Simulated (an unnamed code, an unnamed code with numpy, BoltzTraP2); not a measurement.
# Band extrema and thermoelectric coefficients of PbS, part 3 of 4

Wanted: the gap, valleys, effective masses and constant-relaxation-time transport of PbS.

unnamed code; DFT LDA, scalar-relativistic, plane waves, PAW.

So far. Step 5 (Band mesh and path): On this path the gap is direct, 1.52 eV, with the valence top between Z and R and the conduction bottom between Z and R. Step 8 (Curvature at the band edges): The refined gap is 1.471 eV, 334 meV under the value on the ground-state mesh, which misses an extremum. Spin–orbit coupling is left out, and with these heavy atoms it can move the edges and change the masses.

**9. Boltzmann transport at constant relaxation time**

The bands are interpolated by star functions and summed on a fine mesh. With rigid bands and one relaxation time τ, the Seebeck coefficient is free of τ and the conductivities scale with it.

This step: DFT LDA, scalar-relativistic, plane waves, PAW (unnamed code with numpy post-processing).

Numbers from this step:

```
hole density-of-states mass at 300 K     : 2.11 m_e, all valleys
electron density-of-states mass at 300 K : 1.78 m_e, all valleys; rough where light
gap used                                 : 1.471 eV
```

Rigid bands, constant relaxation time; rows that the mesh does not resolve are left out. Transport, by row, the first 40 of 46 rows:

| T (K) | doping (cm^-3, + holes) | mu - E_VBM (eV) | S x (uV/K) | S y (uV/K) | S z (uV/K) | sigma/tau x (1/(Ω m s)) | sigma/tau y (1/(Ω m s)) | sigma/tau z (1/(Ω m s)) | kappa_e/tau x (W/(m K s)) | kappa_e/tau y (W/(m K s)) | kappa_e/tau z (W/(m K s)) | S² sigma/tau x (W/(m K² s)) | S² sigma/tau y (W/(m K² s)) | S² sigma/tau z (W/(m K² s)) | R_H, B along z (cm³/C) | Lorenz number (1e-8 V²/K²) | conductivity mass (m_e) | minority/majority carriers | mean S with tau ~ 1/DOS (uV/K) |
| --- | --- | --- | --- | --- | --- | --- | --- | --- | --- | --- | --- | --- | --- | --- | --- | --- | --- | --- | --- |
| 300 | -1.00e21 | 1.698 | -27.9 | -28.5 | -28.5 | 6.16e18 | 7.18e19 | 7.18e19 | 3.07e13 | 5.59e14 | 5.59e14 | 4.80e9 | 5.82e10 | 5.82e10 | -0.00142 | 2.56 | 0.564 | 2.30e-30 | 24.4 |
| 300 | -3.00e20 | 1.595 | -158.4 | -43.9 | -43.9 | 1.68e18 | 4.69e19 | 4.69e19 | 7.47e12 | 2.95e14 | 2.95e14 | 4.23e10 | 9.05e10 | 9.05e10 | -0.00221 | 2.09 | 0.266 | 4.20e-28 | 28.7 |
| 300 | -3.00e19 | 1.464 | -510 | -185.8 | -185.8 | 2.16e16 | 8.01e18 | 8.01e18 | 1.61e11 | 3.70e13 | 3.70e13 | 5.62e9 | 2.76e11 | 2.76e11 | -0.0249 | 1.54 | 0.158 | 6.50e-25 | -162.2 |
| 300 | -1.00e19 | 1.429 | -609.7 | -278.4 | -278.4 | 5.75e15 | 2.75e18 | 2.75e18 | 5.49e10 | 1.19e13 | 1.19e13 | 2.14e9 | 2.13e11 | 2.13e11 | -0.0924 | 1.44 | 0.154 | 7.70e-24 | -258.1 |
| 300 | -3.00e18 | 1.395 | -712.9 | -381.9 | -381.9 | 1.61e15 | 8.32e17 | 8.32e17 | 1.68e10 | 3.49e12 | 3.49e12 | 8.16e8 | 1.21e11 | 1.21e11 | -0.336 | 1.4 | 0.152 | 9.30e-23 | -362.2 |
| 300 | -1.00e18 | 1.366 | -807.1 | -476.5 | -476.5 | 5.25e14 | 2.78e17 | 2.78e17 | 5.66e9 | 1.16e12 | 1.16e12 | 3.42e8 | 6.32e10 | 6.32e10 | -1.03 | 1.39 | 0.152 | 8.60e-22 | -457 |
| 300 | -1.00e17 | 1.306 | -1005 | -674.9 | -674.9 | 5.20e13 | 2.78e16 | 2.78e16 | 5.68e8 | 1.15e11 | 1.15e11 | 52600000 | 1.27e10 | 1.27e10 | -10.4 | 1.38 | 0.152 | 8.70e-20 | -655.4 |
| 300 | 1.00e17 | 0.1718 | 584.2 | 683.9 | 683.9 | 4.86e12 | 2.59e16 | 2.59e16 | 6430000 | 1.06e11 | 1.06e11 | 1660000 | 1.21e10 | 1.21e10 | 72.6 | 1.37 | 0.163 | 8.70e-20 | 668.9 |
| 300 | 1.00e18 | 0.112 | 385.6 | 485.5 | 485.5 | 4.79e13 | 2.59e17 | 2.59e17 | 64000000 | 1.06e12 | 1.06e12 | 7120000 | 6.09e10 | 6.09e10 | 7.26 | 1.37 | 0.163 | 8.60e-22 | 470.2 |
| 300 | 3.00e18 | 0.0829 | 290.6 | 390.7 | 390.7 | 1.39e14 | 7.75e17 | 7.75e17 | 1.91e8 | 3.21e12 | 3.21e12 | 11800000 | 1.18e11 | 1.18e11 | 2.42 | 1.38 | 0.164 | 9.40e-23 | 375.2 |
| 300 | 1.00e19 | 0.0496 | 185.5 | 286.9 | 286.9 | 4.16e14 | 2.57e18 | 2.57e18 | 6.18e8 | 1.09e13 | 1.09e13 | 14300000 | 2.12e11 | 2.12e11 | 0.727 | 1.42 | 0.164 | 7.70e-24 | 270.1 |
| 300 | 3.00e19 | 0.0146 | 87.2 | 193.3 | 193.3 | 9.25e14 | 7.57e18 | 7.57e18 | 1.72e9 | 3.43e13 | 3.43e13 | 7030000 | 2.83e11 | 2.83e11 | 0.244 | 1.51 | 0.168 | 6.70e-25 | 172.9 |
| 300 | 3.00e20 | -0.1434 | -81.7 | 28.7 | 28.7 | 3.66e14 | 5.29e19 | 5.29e19 | 4.67e9 | 3.45e14 | 3.45e14 | 2450000 | 4.36e10 | 4.36e10 | 0.0282 | 2.17 | 0.24 | 1.50e-28 | 13.9 |
| 300 | 1.00e21 | -0.2854 | 97.3 | 35.8 | 35.8 | 1.34e15 | 7.93e19 | 7.93e19 | 8.27e9 | 6.81e14 | 6.81e14 | 12700000 | 1.02e11 | 1.02e11 | -0.00578 | 2.86 | 0.533 | 1.80e-31 | -70.5 |
| 600 | -1.00e21 | 1.68 | -61.3 | -71.6 | -71.6 | 4.64e18 | 7.14e19 | 7.14e19 | 3.19e13 | 1.10e15 | 1.10e15 | 1.75e10 | 3.66e11 | 3.66e11 | -0.0016 | 2.51 | 0.573 | 9.60e-16 | 19.8 |
| 600 | -3.00e20 | 1.562 | -190.3 | -104.9 | -104.9 | 1.50e18 | 3.74e19 | 3.74e19 | 8.43e12 | 4.46e14 | 4.46e14 | 5.44e10 | 4.12e11 | 4.12e11 | -0.00286 | 1.97 | 0.333 | 3.10e-14 | -21.6 |
| 600 | -1.00e20 | 1.478 | -313.1 | -172.9 | -172.9 | 3.86e17 | 1.66e19 | 1.66e19 | 2.12e12 | 1.65e14 | 1.65e14 | 3.78e10 | 4.98e11 | 4.98e11 | -0.0066 | 1.64 | 0.251 | 4.70e-13 | -110.6 |
| 600 | -3.00e19 | 1.404 | -432.8 | -267.8 | -267.8 | 9.70e16 | 5.60e18 | 5.60e18 | 5.40e11 | 5.03e13 | 5.03e13 | 1.82e10 | 4.02e11 | 4.02e11 | -0.0203 | 1.49 | 0.224 | 6.70e-12 | -215.4 |
| 600 | -1.00e19 | 1.343 | -532.7 | -360.2 | -360.2 | 3.05e16 | 1.93e18 | 1.93e18 | 1.71e11 | 1.68e13 | 1.68e13 | 8.64e9 | 2.51e11 | 2.51e11 | -0.06 | 1.44 | 0.217 | 6.50e-11 | -310.7 |
| 600 | -3.00e18 | 1.28 | -638.3 | -463.2 | -463.2 | 8.94e15 | 5.86e17 | 5.86e17 | 5.04e10 | 5.03e12 | 5.03e12 | 3.64e9 | 1.26e11 | 1.26e11 | -0.199 | 1.43 | 0.215 | 7.40e-10 | -414.7 |
| 600 | -1.00e18 | 1.222 | -733.5 | -557.7 | -557.7 | 2.96e15 | 1.96e17 | 1.96e17 | 1.67e10 | 1.68e12 | 1.68e12 | 1.59e9 | 6.09e10 | 6.09e10 | -0.596 | 1.42 | 0.214 | 6.70e-9 | -509.4 |
| 600 | -1.00e17 | 1.103 | -932.2 | -756 | -756 | 2.95e14 | 1.96e16 | 1.96e16 | 1.67e9 | 1.68e11 | 1.68e11 | 2.57e8 | 1.12e10 | 1.12e10 | -5.96 | 1.42 | 0.214 | 6.70e-7 | -707.9 |
| 600 | 1.00e17 | 0.3682 | 641.6 | 746 | 746 | 1.79e12 | 2.16e16 | 2.16e16 | 5340000 | 1.73e11 | 1.73e11 | 735000 | 1.20e10 | 1.20e10 | 88.3 | 1.33 | 0.195 | 6.70e-7 | 716.5 |
| 600 | 1.00e18 | 0.249 | 443.3 | 547.6 | 547.6 | 1.77e13 | 2.16e17 | 2.16e17 | 44200000 | 1.73e12 | 1.73e12 | 3480000 | 6.48e10 | 6.48e10 | 8.84 | 1.33 | 0.196 | 6.70e-9 | 518 |
| 600 | 3.00e18 | 0.1916 | 348.4 | 453 | 453 | 5.23e13 | 6.47e17 | 6.47e17 | 1.32e8 | 5.20e12 | 5.20e12 | 6350000 | 1.33e11 | 1.33e11 | 2.95 | 1.34 | 0.196 | 7.40e-10 | 423.3 |
| 600 | 1.00e19 | 0.1276 | 243.8 | 349.4 | 349.4 | 1.64e14 | 2.14e18 | 2.14e18 | 4.40e8 | 1.74e13 | 1.74e13 | 9750000 | 2.62e11 | 2.62e11 | 0.894 | 1.36 | 0.197 | 6.40e-11 | 319.3 |
| 600 | 3.00e19 | 0.0656 | 146.9 | 255.5 | 255.5 | 4.16e14 | 6.30e18 | 6.30e18 | 1.31e9 | 5.31e13 | 5.31e13 | 8970000 | 4.11e11 | 4.11e11 | 0.306 | 1.4 | 0.201 | 6.40e-12 | 224.1 |
| 600 | 1.00e20 | -0.0149 | 38.8 | 155.7 | 155.7 | 7.88e14 | 1.94e19 | 1.94e19 | 4.42e9 | 1.84e14 | 1.84e14 | 1190000 | 4.70e11 | 4.70e11 | 0.102 | 1.58 | 0.218 | 4.10e-13 | 120.5 |
| 600 | 3.00e20 | -0.1171 | -10.7 | 82.1 | 82.1 | 6.72e14 | 4.48e19 | 4.48e19 | 1.46e10 | 5.59e14 | 5.59e14 | 76300 | 3.02e11 | 3.02e11 | 0.0349 | 2.08 | 0.283 | 1.90e-14 | 32.9 |
| 600 | 1.00e21 | -0.2523 | 115.1 | 68.4 | 68.4 | 1.13e15 | 7.96e19 | 7.96e19 | 1.66e10 | 1.38e15 | 1.38e15 | 15000000 | 3.72e11 | 3.72e11 | -0.00235 | 2.9 | 0.531 | 4.10e-16 | -52.9 |
| 900 | -1.00e21 | 1.652 | -89.7 | -111.7 | -111.7 | 3.58e18 | 6.84e19 | 6.84e19 | 3.03e13 | 1.40e15 | 1.40e15 | 2.88e10 | 8.54e11 | 8.54e11 | -0.00167 | 2.24 | 0.602 | 1.20e-10 | -12 |
| 900 | -3.00e20 | 1.515 | -207.8 | -165.2 | -165.2 | 1.24e18 | 2.98e19 | 2.98e19 | 8.45e12 | 5.31e14 | 5.31e14 | 5.34e10 | 8.14e11 | 8.14e11 | -0.0037 | 1.95 | 0.417 | 2.30e-9 | -74.6 |
| 900 | -1.00e20 | 1.412 | -313 | -241.2 | -241.2 | 3.93e17 | 1.19e19 | 1.19e19 | 2.57e12 | 1.90e14 | 1.90e14 | 3.85e10 | 6.93e11 | 6.93e11 | -0.0093 | 1.76 | 0.349 | 2.60e-8 | -163.2 |
| 900 | -3.00e19 | 1.312 | -421.9 | -338 | -338 | 1.14e17 | 3.85e18 | 3.85e18 | 7.33e11 | 5.83e13 | 5.83e13 | 2.02e10 | 4.40e11 | 4.40e11 | -0.0289 | 1.67 | 0.325 | 3.20e-7 | -265.8 |
| 900 | -1.00e19 | 1.224 | -518.2 | -430.7 | -430.7 | 3.74e16 | 1.31e18 | 1.31e18 | 2.41e11 | 1.96e13 | 1.96e13 | 1.00e10 | 2.43e11 | 2.43e11 | -0.0851 | 1.64 | 0.318 | 2.90e-6 | -360.2 |
| 900 | -3.00e18 | 1.13 | -622.6 | -533.7 | -533.7 | 1.12e16 | 3.97e17 | 3.97e17 | 7.17e10 | 5.93e12 | 5.93e12 | 4.32e9 | 1.13e11 | 1.13e11 | -0.282 | 1.65 | 0.315 | 3.30e-5 | -463.8 |
| 900 | -1.00e18 | 1.045 | -717.4 | -627.6 | -627.6 | 3.71e15 | 1.33e17 | 1.33e17 | 2.39e10 | 2.12e12 | 2.12e12 | 1.91e9 | 5.22e10 | 5.22e10 | -0.843 | 1.76 | 0.314 | 3.00e-4 | -557.8 |
| 900 | -1.00e17 | 0.8684 | -913.3 | -759.9 | -759.9 | 3.82e14 | 1.41e16 | 1.41e16 | 2.53e9 | 1.73e12 | 1.73e12 | 3.18e8 | 8.16e9 | 8.16e9 | -7.91 | 13.5 | 0.304 | 0.028 | -685 |
| 900 | 1.00e17 | 0.5918 | -1082 | 758.6 | 758.6 | 1.16e13 | 1.70e16 | 1.70e16 | 2.66e9 | 1.52e12 | 1.52e12 | 13600000 | 9.77e9 | 9.77e9 | 1.78 | 9.94 | 0.256 | 0.028 | 718.2 |
| 900 | 1.00e18 | 0.4153 | 272.4 | 606.1 | 606.1 | 9.23e12 | 1.61e17 | 1.61e17 | 3.29e9 | 2.51e12 | 2.51e12 | 685000 | 5.92e10 | 5.92e10 | 10 | 1.73 | 0.262 | 3.00e-4 | 557.5 |

Mean of the diagonal. Table of Seebeck coefficient by p-type doping:

| p-type doping (cm^-3) | 300 K (μV/K) | 600 K (μV/K) | 900 K (μV/K) |
| --- | --- | --- | --- |
| 1.0e17 | 651 | 711 | 145 |
| 1.0e18 | 452 | 513 | 495 |
| 3.0e18 | 357 | 418 | 468 |
| 1.0e19 | 253 | 314 | 373 |
| 3.0e19 | 158 | 219 | 281 |
| 1.0e20 | - | 117 | 183 |
| 3.0e20 | -8.1 | 51.2 | 116 |
| 1.0e21 | 56.3 | 84 | 105 |

The density of states has structure finer than the step of the table below, so its rows give means over 0.2 eV, whole bins alone (the curve runs from -1.5 to 2.96 eV). Peaks (eV: height): -1.40: 4.33, -0.62: 4.03, -0.50: 7.71, -0.44: 5.97, -0.38: 6.65, 1.96: 4.69, 2.78: 4.71.

The density of states by energy, zero at the valence-band maximum; means over each step:

| energy (eV) | density of states (states/eV/cell) |
| --- | --- |
| -1.4 | 3.72 |
| -1.2 | 2.08 |
| -1.0 | 1.15 |
| -0.8 | 1.94 |
| -0.6 | 4.00 |
| -0.4 | 4.71 |
| -0.2 | 0.811 |
| 0.0 | 0.183 |
| 0.2 | 0 |
| 0.4 | 0 |
| 0.6 | 0 |
| 0.8 | 0 |
| 1.0 | 0 |
| 1.2 | 0 |
| 1.4 | 0.0543 |
| 1.6 | 0.829 |
| 1.8 | 2.67 |
| 2.0 | 3.86 |
| 2.2 | 2.03 |
| 2.4 | 1.75 |
| 2.6 | 1.63 |
| 2.8 | 3.54 |

Settings: bands on 6×14×14 points, 1424 star functions (5 a point), sums on 28×81×81; no shift of the gap.

The thermal density-of-states mass of electrons, 1.8 mₑ, differs from 2.6 mₑ from the curvature and the valley count: the parabola holds only over less than kT, as along a flat, narrow band, or the sum near the edge is coarse.

**10. BoltzTraP2**

A public code on the same bands checks the own sums.

This step: DFT LDA, scalar-relativistic, plane waves, PAW; rigid bands, constant relaxation time (BoltzTraP2 26.3.1).

On the command line:

```
btp2 -vv -n 2 interpolate -m 5 -e -0.1 -E 0.1 boltztrap.boltztrap
btp2 -vv -n 2 integrate interpolation.bt2 300:1000:300
```

Numbers of over 12 decimals in the logs are rounded to 6 here.

Output:

```text
[... loader messages cut ...]
INFO    │ successfully loaded a VASP calculation
INFO    │ Fermi energy: 0.103334
INFO    │ Number of independent second-order linear response tensors: 3
INFO    │ Nvalence (before BANDANA) = 40.0
INFO    │ BANDANA output
INFO    │ 15 -0.098681 0.00655221 True
INFO    │ 16 -0.044659 0.028185 True
INFO    │ 17 -0.044659 0.033741 True
INFO    │ 18 0.00523753 0.065713 True
INFO    │ 19 0.011420 0.075984 True
INFO    │ 20 0.130683 0.222608 True
INFO    │ 21 0.140802 0.239489 True
INFO    │ 22 0.174813 0.263962 True
INFO    │ 23 0.178350 0.272706 True
INFO    │ 24 0.191411 0.281709 True
INFO    │ 25 0.194386 0.287364 True
INFO    │ Nvalence (after BANDANA chops off low and high lying bands) = 10.0
INFO    │ there are 228 irreducible k points in the input
INFO    │ 1140 irreducible k points have been requested
INFO    │ 8 unique rotations
INFO    │ 9120 total k points in the sphere
INFO    │ 1353 irreducible k points have been generated
INFO    │ the interpolation took 0.118 s
INFO    │ about to save the results to <dir>
INFO    │ saving the results took 0.0694 s
INFO    │ successfully loaded a BT2 calculation
INFO    │ Fermi energy: 0.103334
INFO    │ sucessfully loaded interpolation.bt2
INFO    │ rebuilding the bands took 0.318 s
INFO    │ computing the DOS took 0.104 s
INFO    │ smoothing the DOS took 0.000663 s
INFO    │ Temperatures: [300. 600. 900.]
INFO    │ Fermi level from DFT: 0.103334
INFO    │ Refined Fermi level: 0.103652
INFO    │ Intrinsic chemical potential for each T: [0.10365196 0.10365196 0.10365196]
INFO    │ Chemical potentials: [-7.19870857e-02 -7.15123856e-02 -7.10376855e-02 -7.05629854e-02
INFO    │  ...
INFO    │ computing the FD moments took 0.21 s
INFO    │ trace output file: interpolation.trace
INFO    │ conductivity/seebeck output file: interpolation.condtens
INFO    │ Hall coefficient output file: interpolation.halltens
INFO    │ JSON output file: interpolation.btj
```

Wall time 4.7 s (2 threads of Intel Xeon Platinum 8488C (Sapphire Rapids), shared host); peak memory 0.97 GiB; 5 s of CPU time.

(Part 3 of 4 ends here.)

[Launcher and loader lines and one remark on files are left out of these logs.]

[Logs are printed without paths, hosts, clocks, repeated set-up lines and the standing remarks that a program may print on its own settings, such as how far it seeks lower states.]

[Hosts, paths, dates, database ids (printed as entryN), source tags and the programs' standing remarks are cut or masked in the printed files.]
